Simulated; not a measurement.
Entries from a set of simulations; values are calculated unless marked as measured.

**Tc of Cu3Au (Pm-3m) from its phonons**

The structure is cubic, space group Pm-3m (No. 221). The conventional cell has a = 3.783 Å, b = 3.783 Å, c = 3.783 Å, α = 90.00°, β = 90.00°, γ = 90.00°. Cu has 8 Cu at 2.68 Å and 4 Au at 2.68 Å nearest. Nearest to Au lie 12 Cu at 2.68 Å. Farther neighbours are not listed.

```
method                        : DFT PBE, scalar-relativistic, plane waves, PAW
program                       : unnamed code
settings of one run           : cutoff 420 eV, 9×9×9 k-mesh, Methfessel-Paxton occupations, smearing width 0.2 eV, 12×12×12 scattering mesh, 3×3×3 q-mesh
cost                          : 7 runs, 17 min in all on 4 threads of Intel Xeon 6975P-C (Granite Rapids), shared host (the runs of this entry)
notes                         : The resistivity is not converged: the component that moves most changes by 91 % between the two finest meshes at 300 K. No spin–orbit coupling, which matters for Au. By the run’s own test λ is not converged in the fine mesh: it moves by 29 % between the two finest. The run’s transport test calls it not converged in the mesh; ρ(300 K) moves by 91 % in the component that moves most. μ* is a typed number, phonons are harmonic, and spin fluctuations are left out; with λ this near or under μ*(1 + 0.62 λ), the formulas give Tc only to its order of magnitude, or none.
meshes                        : q 3×3×3, k 9×9×9, scattering 12×12×12
coupling constant λ           : 0.142
log mean phonon energy ħω_log : 13.3 meV
```

In the last run (PBE, q 3×3×3, k 9×9×9, scattering 12×12×12), with λ = 0.14 and ħω_log = 13.3 meV, Tc at μ* = 0.13 is under 1 mK by the formulas. In that run Allen and Dynes's formula gives no transition above 0.05 K at μ* = 0.10 or more.

[Logs are printed without paths, hosts, clocks, repeated set-up lines and the standing remarks that a program may print on its own settings, such as how far it seeks lower states.]

[Hosts, paths, dates, database ids (printed as entryN), source tags and the programs' standing remarks are cut or masked in the printed files.]
